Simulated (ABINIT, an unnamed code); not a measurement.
# CsSnBr3 (Pm-3m): Bethe-Salpeter spectra with ABINIT, part 2 of 3

Wanted: excitons and ε₂ of CsSnBr3 (Pm-3m), with cost.

ABINIT 10.8.3 and the unnamed code; PBE and many-body steps on it, plane waves. Known limits of the many-body steps: not at the basis limit; exchange with frozen shells missing; screening runs away on this mesh; no spin-orbit coupling; coarse k mesh; bindings not settled in the k mesh.

So far. Step 5 (Excitons): The lowest state lies at 0.832 eV, 0.061 eV under the direct gap. Step 6 (Triplet (no exchange term)): The lowest triplet lies at 0.654 eV; without spin-orbit coupling triplets are dark, so no spectrum is read.

## Step 7: Beyond Tamm-Dancoff

Level of this step: Bethe-Salpeter equation on PBE with a scissors shift, plane waves, norm-conserving pseudopotentials (ABINIT).

The input, run.abi:

```
acell 3*1.0 Angstrom
rprim 
  5.784800000000 0.000000000000 0.000000000000
  0.000000000000 5.784800000000 0.000000000000
  0.000000000000 0.000000000000 5.784800000000
ntypat 3
znucl 55 50 35
natom 5
typat 1 2 3 3 3
xred 
  0.000000000000 0.000000000000 0.000000000000
  0.500000000000 0.500000000000 0.500000000000
  0.500000000000 0.000000000000 0.500000000000
  0.500000000000 0.500000000000 0.000000000000
  0.000000000000 0.500000000000 0.500000000000
pp_dirpath "pseudos"
pseudos "Cs.upf, Sn.upf, Br.upf"
ecut 32
ngkpt 2 2 2
nshiftk 1
shiftk 0 0 0
kptopt 1
chksymbreak 0
istwfk *1
occopt 1
irdwfk 1
optdriver 99
bs_calctype 1
mbpt_sciss 0.539 eV
bs_loband 19
nband 25
bs_exchange_term 1
bs_coulomb_term 11
bs_coupling 1
bs_algorithm 1
bs_freq_mesh 0 5 0.05 eV
zcut 0.15 eV
ecuteps 4
ecutwfn 16
inclvkb 2
irdscr 1
indata_prefix "in"
outdata_prefix "out"
tmpdata_prefix "tmp"
```

Command:

```bash
$ OMP_NUM_THREADS=1 mpirun -n 4 abinit run.abi > log
```

Numbers of over 12 decimals in the logs are rounded to 6 here.

The log of the run:

```text
.Version 10.8.3 of ABINIT. v10.8.2 released Aug 2026.

 Symmetries : space group Pm -3 m (#221); Bravais cP (primitive cubic)
[... echo of the input left out ...]
== DATASET  1 ==================================================================
-   mpi_nproc: 4, omp_nthreads: 1 (-1 if OMP is not activated)

--- !DatasetInfo
iteration_state: {dtset: 1, }
dimensions: {natom: 5, nkpt: 4, mband: 25, nsppol: 1, nspinor: 1, nspden: 1, mpw: 4032, }
cutoff_energies: {ecut:  16.0, pawecutdg:  -1.0, }
electrons: {nelect:   4.40000000E+01, charge:   0.00000000E+00, occopt:   1.00000000E+00, tsmear:   1.00000000E-02, }

 Exciton: Calculation of dielectric properties by solving the Bethe-Salpeter equation
 in frequency domain and reciprocal space on a transitions basis set.
 Based on a program developed by L. Reining, V. Olevano, F. Sottile,
 S. Albrecht, and G. Onida. Incorporated in ABINIT by M. Giantomassi.

.Using double precision arithmetic ; gwpc =  8

[... cell and pseudopotentials left out ...]
--------------------------------------------------------------------------------

 ==== K-mesh for the wavefunctions ====
 Number of points in the irreducible wedge :     4
[... list of points left out ...]
 Together with 48 symmetry operations and time-reversal symmetry
 yields     8 points in the full Brillouin Zone.

 ==== Q-mesh for the screening function ====
 Number of points in the irreducible wedge :     4
[... list of points left out ...]
 Together with 48 symmetry operations and time-reversal symmetry
 yields     8 points in the full Brillouin Zone.

 vcoul_init : cutoff-mode = AUXILIARY_FUNCTION
 q-points for optical limit:   1
     1)      0.000010    0.000020    0.000030
 setmesh: FFT mesh size selected  =    30x   30x   30
          total number of points  =        27000
[...]
q = (  0.000000  0.000000  1.739832) [r.l.u.]
 q = (  1.739832  0.000000  0.000000) [r.l.u.]
 q = (  0.000000  1.739832  0.000000) [r.l.u.]
 q = (  0.000000  0.000000  1.739832) [r.l.u.]
 Number of electrons calculated from density =   43.9088; Expected =   44.0000
 average of density, n =  0.033612
 r_s =    1.9222
 omega_plasma =   17.6848 [eV]

. Writing resonant excitonic Hamiltonian on file out_BSR; file size=   0.00 [Gb].
. Writing coupling excitonic Hamiltonian on file out_BSC; file size=   0.00 [Gb].
. Direct diagonalization of the full excitonic Hamiltonian, Matrix size= 192
. Using LAPACK sequential version to solve FHv = ev with H positive definite.
 First excitonic eigenvalue:    0.82 [eV].
 Last  excitonic eigenvalue:    8.23 [eV].

 GW  direct gap       0.89  0.00 [eV]
 EXC direct gap       0.82  0.00 [eV]
 EXC binding energy   0.07  0.00 [eV]

 Excitonic eigenvalues up to the GW energy gap [eV]
 97 (  0.82  0.00)
 98 (  0.82  0.00)
 99 (  0.83  0.00)

 Macroscopic dielectric function:
 omega [eV] <KS_RPA_nlf>  <GW_RPA_nlf>  <BSE>
   0.0000 330.8295   0.0000 154.2167   0.0000 147.4101  -0.0000
   0.0500 332.9152  33.2817 154.6158   2.6973 147.8597   3.1058
   0.1000 338.5735  71.4008 155.8244   5.4887 149.2226   6.3376
[...]
0.3500 114.5186 427.1743 176.1471  25.3313 172.3771  30.6534
   0.4000 -28.3638 392.2101 183.9255  31.9931 181.2999  39.4165
   0.4500-111.3744 302.9867 193.4010  40.5180 192.1376  51.0212

 Writing KS-RPA macroscopic dielectric function without local fields to file: out_RPA_NLF_MDF
 Writing GW-RPA macroscopic dielectric function without local fields to file: out_GW_NLF_MDF
 Writing EXC Macroscopic dielectric function to file: out_EXC_MDF

== END DATASET(S) ==============================================================
================================================================================

 -outvars: echo values of variables after computation  --------
           etotal      0.0000000000E+00
            nband          25
             nkpt           4
          spgroup         221
 [... the other variables as echoed above ...]

 Calculation completed.
```

On 4 MPI ranks of Arm Neoverse V2, shared host.

Numbers from this step:

| Item | Value |
| --- | --- |
| direct gap of the transition levels | 0.8930 eV |
| transitions in the window | 96 |
| lowest state | 0.82 eV |
| binding of the lowest state below the direct gap | 0.07300 eV |
| Coulomb term of one mesh cell | 0.01201 eV |

The lowest state lies at 0.820 eV, 0.073 eV under the direct gap.

## Step 8: Dielectric constant by perturbation theory

This step: unnamed code; DFT, PBE, linear response to an electric field, plane waves, PAW.

ε∞ sets how strongly the crystal screens. Perturbation theory gives it with local fields and without a sum over empty bands.

The input, input.yaml:

```yaml
crystal:
  lattice:
    - [5.7848, 0.0, 0.0]
    - [0.0, 5.7848, 0.0]
    - [0.0, 0.0, 5.7848]
  atoms:
    - { symbol: Cs, position: [0.0, 0.0, 0.0] }
    - { symbol: Sn, position: [0.5, 0.5, 0.5] }
    - { symbol: Br, position: [0.5, 0.0, 0.5] }
    - { symbol: Br, position: [0.5, 0.5, 0.0] }
    - { symbol: Br, position: [0.0, 0.5, 0.5] }
kpoints:
  mp_grid: { grid: [4, 4, 4] }
hamiltonian:
  xc: pbe
scf:
  occupations: { method: fixed }
dielectric: {}
```

Command:

```bash
$ dft run input.yaml --threads 4 --pin off --max-ram 14745MiB --backend cpu --events-out ev --progress --plain --runs-dir out
```

The log of the run:

```text
Engine: dft, aarch64-unknown-linux-gnu
Pseudopotentials: kind: paw
Pseudopotential: Cs, paw, valence charge 9, recommended cutoff 420 eV (normal), Cs.paw
Pseudopotential: Sn, paw, valence charge 14, recommended cutoff 420 eV (normal), Sn.paw
Pseudopotential: Br, paw, valence charge 7, recommended cutoff 420 eV (normal), Br.paw
Functional definition: PBE
  parameter kappa = 0.804
  parameter beta = 0.066725
[...]
site 2:
[...]
site 3:
[...]
0.00000    0.00000   -5.24418
    site 4:
        -5.24418    0.00000   -0.00000
        -0.00000   -0.58539    0.00000
        -0.00000    0.00000   -0.58539
  Z* charge neutrality: 1.018e-3 e pre-enforcement
  solved inside a basis spanned on kpoints, on 8×8×8 k-points transformed towards the longest dipole: ε∞ is read to err by 3.8e-2, Z* by 5.7e-2 e (field_mesh: kpoints solves on kpoints); Z* is corrected for what the basis lacks
[key lines of the parts left out:]
SCF converged after 8 iterations
Free energy (F): -20050.637920 eV
Fermi energy:    4.982231 eV
```

Wall time 20 s (4 threads); peak memory 0.86 GiB; 74 s of CPU time.

The field response gives a mean ε∞ of 7.54, which the model screening below takes as its input.

## Step 9: Model screening

This step: ABINIT 10.8.3; Bethe-Salpeter equation on PBE with a scissors shift, plane waves, norm-conserving pseudopotentials.

run.abi, as its differences from that of step 7:

```diff
@@ -29,9 +29,9 @@
 mbpt_sciss 0.539 eV
-bs_loband 19
-nband 25
+bs_loband 14
+nband 31
 bs_exchange_term 1
-bs_coulomb_term 11
-bs_coupling 1
-bs_algorithm 1
-bs_freq_mesh 0 5 0.05 eV
+bs_coulomb_term 21
+bs_coupling 0
+bs_algorithm 2
+bs_freq_mesh 0 7 0.05 eV
 zcut 0.15 eV
@@ -40,3 +40,6 @@
 inclvkb 2
-irdscr 1
+mdf_epsinf 7.54
+irdden 1
+bs_haydock_niter 300
+bs_haydock_tol -0.02 0
 indata_prefix "in"
```

Command:

```bash
$ OMP_NUM_THREADS=1 mpirun -n 4 abinit run.abi > log
```

The log of the run:

```text
.Version 10.8.3 of ABINIT. v10.8.2 released Aug 2026.

 Symmetries : space group Pm -3 m (#221); Bravais cP (primitive cubic)
[... echo of the input left out ...]
== DATASET  1 ==================================================================
-   mpi_nproc: 4, omp_nthreads: 1 (-1 if OMP is not activated)

--- !DatasetInfo
iteration_state: {dtset: 1, }
dimensions: {natom: 5, nkpt: 4, mband: 31, nsppol: 1, nspinor: 1, nspden: 1, mpw: 4032, }
cutoff_energies: {ecut:  16.0, pawecutdg:  -1.0, }
[...]
0.1000 340.5547  71.4035 157.6087   5.4906 265.1205  27.5398
[...]
0.3500 116.5099 427.1839 177.9386  25.3380 319.3681 195.9109
   0.4000 -26.3691 392.2211 185.7193  32.0008 308.8508 279.3793
   0.4500-109.3759 302.9991 195.1975  40.5267 251.2099 379.0526

== END DATASET(S) ==============================================================
================================================================================

 -outvars: echo values of variables after computation  --------
           etotal      0.0000000000E+00
            nband          31
             nkpt           4
          spgroup         221
 [... the other variables as echoed above ...]

 Calculation completed.
```

Numbers from this step:

```yaml
direct_gap_of_the_transition_levels: 0.8930 eV
transitions_in_the_window: 648
coulomb_term_of_one_mesh_cell: 0.4687 eV
```

## Step 10: Empty states on the mesh, 4×4×4 mesh, 39 bands

This step: DFT, PBE, plane waves, norm-conserving pseudopotentials.

run.abi, as its differences from that of step 9:

```diff
@@ -18,28 +18,15 @@
 ecut 32
-ngkpt 2 2 2
+ngkpt 4 4 4
 nshiftk 1
-shiftk 0 0 0
-kptopt 1
+shiftk 0.11 0.21 0.31
+kptopt 3
 chksymbreak 0
+iscf -2
+irdden 1
 istwfk *1
-occopt 1
-irdwfk 1
-optdriver 99
-bs_calctype 1
-mbpt_sciss 0.539 eV
-bs_loband 14
-nband 31
-bs_exchange_term 1
-bs_coulomb_term 21
-bs_coupling 0
-bs_algorithm 2
-bs_freq_mesh 0 7 0.05 eV
-zcut 0.15 eV
-ecuteps 4
-ecutwfn 16
-inclvkb 2
-mdf_epsinf 7.54
-irdden 1
-bs_haydock_niter 300
-bs_haydock_tol -0.02 0
+nband 39
+nbdbuf 4
+tolwfr 1e-09
+nstep 60
+prtvol 0
 indata_prefix "in"
```

The log of the run:

```text
.Version 10.8.3 of ABINIT. v10.8.2 released Aug 2026.

 Symmetries : space group Pm -3 m (#221); Bravais cP (primitive cubic)
[... echo of the input left out ...]
== DATASET  1 ==================================================================
-   mpi_nproc: 4, omp_nthreads: 1 (-1 if OMP is not activated)

--- !DatasetInfo
iteration_state: {dtset: 1, }
dimensions: {natom: 5, nkpt: 64, mband: 39, nsppol: 1, nspinor: 1, nspden: 1, mpw: 11331, }
cutoff_energies: {ecut:  32.0, pawecutdg:  -1.0, }
[...]
-0.00412   -0.00360   -0.00253    0.00174    0.00216    0.00254    0.19592    0.23101
   0.23125    0.25420    0.25479    0.25500    0.28801    0.29306    0.29566    0.35070
   0.35580    0.35662    0.43709    0.44258    0.44373    0.44499    0.44718
 prteigrs : prtvol=0 or 1, do not print more k-points.

== END DATASET(S) ==============================================================
================================================================================

 -outvars: echo values of variables after computation  --------
            nband          39
             nkpt          64
          spgroup         221
 [... the other variables as echoed above ...]

 Calculation completed.
```

This step gave:

| Property | Result |
| --- | --- |
| gap | 0.9181 eV |
| k of the valence top | -0.4725, -0.4475, -0.4225 |
| k of the conduction bottom | -0.4725, -0.4475, -0.4225 |
| least direct gap | 0.9181 eV |
| k points computed | 64 |
| lowest point of the top converged band, above the valence top | 6.760 eV |

On this mesh the gap is 0.918 eV.

## Step 11: Denser, shifted k mesh (4×4×4)

This step: Bethe-Salpeter equation on PBE with a scissors shift, plane waves, norm-conserving pseudopotentials.

run.abi, as its differences from that of step 10:

```diff
@@ -23,10 +23,23 @@
 chksymbreak 0
-iscf -2
+istwfk *1
+occopt 1
+irdwfk 1
+optdriver 99
+bs_calctype 1
+mbpt_sciss 0.539 eV
+bs_loband 14
+nband 32
+bs_exchange_term 1
+bs_coulomb_term 21
+bs_coupling 0
+bs_algorithm 2
+bs_freq_mesh 0 7 0.05 eV
+zcut 0.15 eV
+ecuteps 3
+ecutwfn 16
+inclvkb 2
+mdf_epsinf 7.54
 irdden 1
-istwfk *1
-nband 39
-nbdbuf 4
-tolwfr 1e-09
-nstep 60
-prtvol 0
+bs_haydock_niter 300
+bs_haydock_tol -0.02 0
 indata_prefix "in"
```

The log of the run:

```text
.Version 10.8.3 of ABINIT. v10.8.2 released Aug 2026.

 Symmetries : space group Pm -3 m (#221); Bravais cP (primitive cubic)
[... echo of the input left out ...]
== DATASET  1 ==================================================================
-   mpi_nproc: 4, omp_nthreads: 1 (-1 if OMP is not activated)

--- !DatasetInfo
iteration_state: {dtset: 1, }
dimensions: {natom: 5, nkpt: 64, mband: 32, nsppol: 1, nspinor: 1, nspden: 1, mpw: 4010, }
cutoff_energies: {ecut:  16.0, pawecutdg:  -1.0, }
[...]
0.0500   7.0798   0.0296   5.9003   0.0108   6.7278   0.0186
   0.1000   7.0937   0.0598   5.9055   0.0216   6.7368   0.0375
[...]
0.4000   7.3992   0.3039   6.0153   0.0942   6.9279   0.1702
   0.4500   7.4968   0.3694   6.0480   0.1087   6.9862   0.1990

== END DATASET(S) ==============================================================
================================================================================

 -outvars: echo values of variables after computation  --------
           etotal      0.0000000000E+00
            nband          32
             nkpt          64
          spgroup         221
 [... the other variables as echoed above ...]

 Calculation completed.
```

This step gave:

```
direct gap of the transition levels : 1.457 eV
transitions in the window           : 5760
Coulomb term of one mesh cell       : 0.2344 eV
```

The ε₂ has structure finer than the step of the table below, so its rows give means over 0.2 eV, whole bins alone (the curve runs from 0 to 6.95 eV). Peaks (eV: height): BSE 1.25: 4.28, 2.30: 8.16; no electron-hole interaction 1.50: 3.50, 2.55: 6.90, 5.05: 3.54; Kohn-Sham, no shift 0.95: 3.47, 2.05: 6.86, 4.50: 3.54.

Mean over the three Cartesian directions of q; broadening 0.15 eV; transition window only. Limits: finite bands, cutoff and mesh; exchange with frozen shells missing; no spin-orbit coupling; exciton not shown settled in the k mesh. ε₂ against photon energy; means over each step:

```tsv
photon energy (eV)	BSE	no electron-hole interaction	Kohn-Sham, no shift
0.2	0.0776	0.0443	0.127
0.4	0.172	0.0949	0.312
0.6	0.315	0.162	0.725
0.8	0.599	0.266	2.08
1.0	1.43	0.469	3.13
1.2	3.62	1.04	2.35
1.4	3.32	2.74	3.26
1.6	3.38	2.86	3.55
1.8	4.47	2.57	4.77
2.0	4.97	3.47	6.66
2.2	7.55	3.67	5.93
2.4	7.39	5.55	5.19
2.6	5.89	6.69	4.91
2.8	5.36	5.61	4.82
3.0	4.99	5.09	4.97
3.2	5.07	4.89	5.14
3.4	5.20	4.81	4.35
3.6	4.43	5.11	3.57
3.8	3.59	4.96	2.69
4.0	2.73	4.17	2.55
4.2	2.47	3.24	2.78
4.4	2.66	2.60	3.34
4.6	2.92	2.59	3.37
4.8	2.97	2.93	2.76
5.0	2.41	3.47	2.37
5.2	2.02	3.22	2.37
5.4	2.02	2.59	2.32
5.6	2.12	2.33	2.24
5.8	2.11	2.39	2.28
6.0	2.20	2.28	2.34
6.2	2.15	2.26	2.45
6.4	2.17	2.29	2.36
6.6	2.13	2.39	2.40
6.8	2.26	2.44	2.75
```

## Step 12: Empty states on the mesh, 4×4×4 mesh, 39 bands

This step: DFT, PBE, plane waves, norm-conserving pseudopotentials.

run.abi, as its differences from that of step 11:

```diff
@@ -23,23 +23,10 @@
 chksymbreak 0
+iscf -2
+irdden 1
 istwfk *1
-occopt 1
-irdwfk 1
-optdriver 99
-bs_calctype 1
-mbpt_sciss 0.539 eV
-bs_loband 14
-nband 32
-bs_exchange_term 1
-bs_coulomb_term 21
-bs_coupling 0
-bs_algorithm 2
-bs_freq_mesh 0 7 0.05 eV
-zcut 0.15 eV
-ecuteps 3
-ecutwfn 16
-inclvkb 2
-mdf_epsinf 7.54
-irdden 1
-bs_haydock_niter 300
-bs_haydock_tol -0.02 0
+nband 39
+nbdbuf 4
+tolwfr 1e-09
+nstep 60
+prtvol 0
 indata_prefix "in"
```

The log of the run:

```text
.Version 10.8.3 of ABINIT. v10.8.2 released Aug 2026.

 Symmetries : space group Pm -3 m (#221); Bravais cP (primitive cubic)
[... echo of the input left out ...]
== DATASET  1 ==================================================================
-   mpi_nproc: 4, omp_nthreads: 1 (-1 if OMP is not activated)

--- !DatasetInfo
iteration_state: {dtset: 1, }
dimensions: {natom: 5, nkpt: 64, mband: 39, nsppol: 1, nspinor: 1, nspden: 1, mpw: 11331, }
cutoff_energies: {ecut:  32.0, pawecutdg:  -1.0, }
[...]
-0.00412   -0.00360   -0.00253    0.00174    0.00216    0.00254    0.19592    0.23101
   0.23125    0.25420    0.25479    0.25500    0.28801    0.29306    0.29566    0.35070
   0.35580    0.35662    0.43709    0.44258    0.44373    0.44499    0.44718
 prteigrs : prtvol=0 or 1, do not print more k-points.

== END DATASET(S) ==============================================================
================================================================================

 -outvars: echo values of variables after computation  --------
            nband          39
             nkpt          64
          spgroup         221
 [... the other variables as echoed above ...]

 Calculation completed.
```

Hardware: 4 MPI ranks.

This step gave:

* gap: 0.9181 eV
* k of the valence top: -0.4725, -0.4475, -0.4225
* k of the conduction bottom: -0.4725, -0.4475, -0.4225
* least direct gap: 0.9181 eV
* k points computed: 64
* lowest point of the top converged band, above the valence top: 6.760 eV

On this mesh the gap is 0.918 eV.

## Step 13: Denser, shifted k mesh (4×4×4)

This step: Bethe-Salpeter equation on PBE with a scissors shift, plane waves, norm-conserving pseudopotentials.

run.abi, as its differences from that of step 12:

```diff
@@ -23,10 +23,23 @@
 chksymbreak 0
-iscf -2
+istwfk *1
+occopt 1
+irdwfk 1
+optdriver 99
+bs_calctype 1
+mbpt_sciss 0.539 eV
+bs_loband 14
+nband 32
+bs_exchange_term 1
+bs_coulomb_term 21
+bs_coupling 0
+bs_algorithm 2
+bs_freq_mesh 0 7 0.05 eV
+zcut 0.15 eV
+ecuteps 3
+ecutwfn 16
+inclvkb 2
+mdf_epsinf 7.54
 irdden 1
-istwfk *1
-nband 39
-nbdbuf 4
-tolwfr 1e-09
-nstep 60
-prtvol 0
+bs_haydock_niter 300
+bs_haydock_tol -0.02 0
 indata_prefix "in"
```

The log of the run:

```text
.Version 10.8.3 of ABINIT. v10.8.2 released Aug 2026.

 Symmetries : space group Pm -3 m (#221); Bravais cP (primitive cubic)
[... echo of the input left out ...]
== DATASET  1 ==================================================================
-   mpi_nproc: 4, omp_nthreads: 1 (-1 if OMP is not activated)

--- !DatasetInfo
iteration_state: {dtset: 1, }
dimensions: {natom: 5, nkpt: 64, mband: 32, nsppol: 1, nspinor: 1, nspden: 1, mpw: 4010, }
cutoff_energies: {ecut:  16.0, pawecutdg:  -1.0, }
[...]
0.0500   7.0798   0.0296   5.9003   0.0108   6.7278   0.0186
   0.1000   7.0937   0.0598   5.9055   0.0216   6.7368   0.0375
[...]
0.4000   7.3992   0.3039   6.0153   0.0942   6.9279   0.1702
   0.4500   7.4968   0.3694   6.0480   0.1087   6.9862   0.1990

== END DATASET(S) ==============================================================
================================================================================

 -outvars: echo values of variables after computation  --------
           etotal      0.0000000000E+00
            nband          32
             nkpt          64
          spgroup         221
 [... the other variables as echoed above ...]

 Calculation completed.
```

This step gave:

```
direct gap of the transition levels : 1.457 eV
transitions in the window           : 5760
Coulomb term of one mesh cell       : 0.2344 eV
```

The ε₂ has structure finer than the step of the table below, so its rows give means over 0.25 eV, whole bins alone (the curve runs from 0 to 6.95 eV). Peaks (eV: height): BSE 1.250: 4.28, 2.300: 8.16; no electron-hole interaction 1.500: 3.50, 2.550: 6.90, 5.050: 3.54; Kohn-Sham, no shift 0.950: 3.47, 2.050: 6.86, 4.500: 3.54.

Mean over the three Cartesian directions of q; broadening 0.15 eV; transition window only. Limits: finite bands, cutoff and mesh; exchange with frozen shells missing; no spin-orbit coupling; exciton not shown settled in the k mesh. The ε₂ by photon energy; means over each step:

```tsv
photon energy (eV)	BSE	no electron-hole interaction	Kohn-Sham, no shift
0.25	0.0995	0.0563	0.167
0.50	0.237	0.126	0.479
0.75	0.513	0.236	1.65
1.00	1.49	0.478	3.04
1.25	3.76	1.39	2.55
1.50	3.06	3.11	3.48
1.75	4.27	2.49	4.30
2.00	5.10	3.44	6.55
2.25	7.75	4.02	5.69
2.50	6.55	6.41	5.02
2.75	5.47	5.90	4.84
3.00	5.01	5.10	4.98
3.25	5.13	4.87	4.96
3.50	4.91	4.93	4.01
3.75	3.75	5.07	2.86
4.00	2.76	4.16	2.56
4.25	2.52	3.02	2.91
4.50	2.77	2.56	3.45
4.75	3.01	2.82	2.93
5.00	2.41	3.43	2.38
5.25	2.00	3.05	2.37
5.50	2.10	2.42	2.27
5.75	2.10	2.37	2.27
6.00	2.20	2.29	2.35
6.25	2.16	2.27	2.43
6.50	2.14	2.33	2.35
6.75	2.21	2.44	2.64
```

(Continued in part 3 of 3.)

[Paths, hosts, dates, memory and timing lines, banners, echoed tables and standing remarks are left out of the program output.]

[Logs are printed without paths, hosts, clocks, repeated set-up lines and the standing remarks that a program may print on its own settings, such as how far it seeks lower states.]

[Runs of the session that timed out or met a known fault of the program may be left out.]

[Hosts, paths, dates, database ids (printed as entryN), source tags and the programs' standing remarks are cut or masked in the printed files.]

[G0W0 gaps are taken among the corrected bands and points alone; a level outside them can change the order at an edge.]

[Where the unnamed code stands beside ABINIT at settings called matched, ABINIT's density can come from a denser mesh and the files from another edition; pairs whose starting gaps differed by over 0.03 eV were left out, so agreement reads better than it is.]
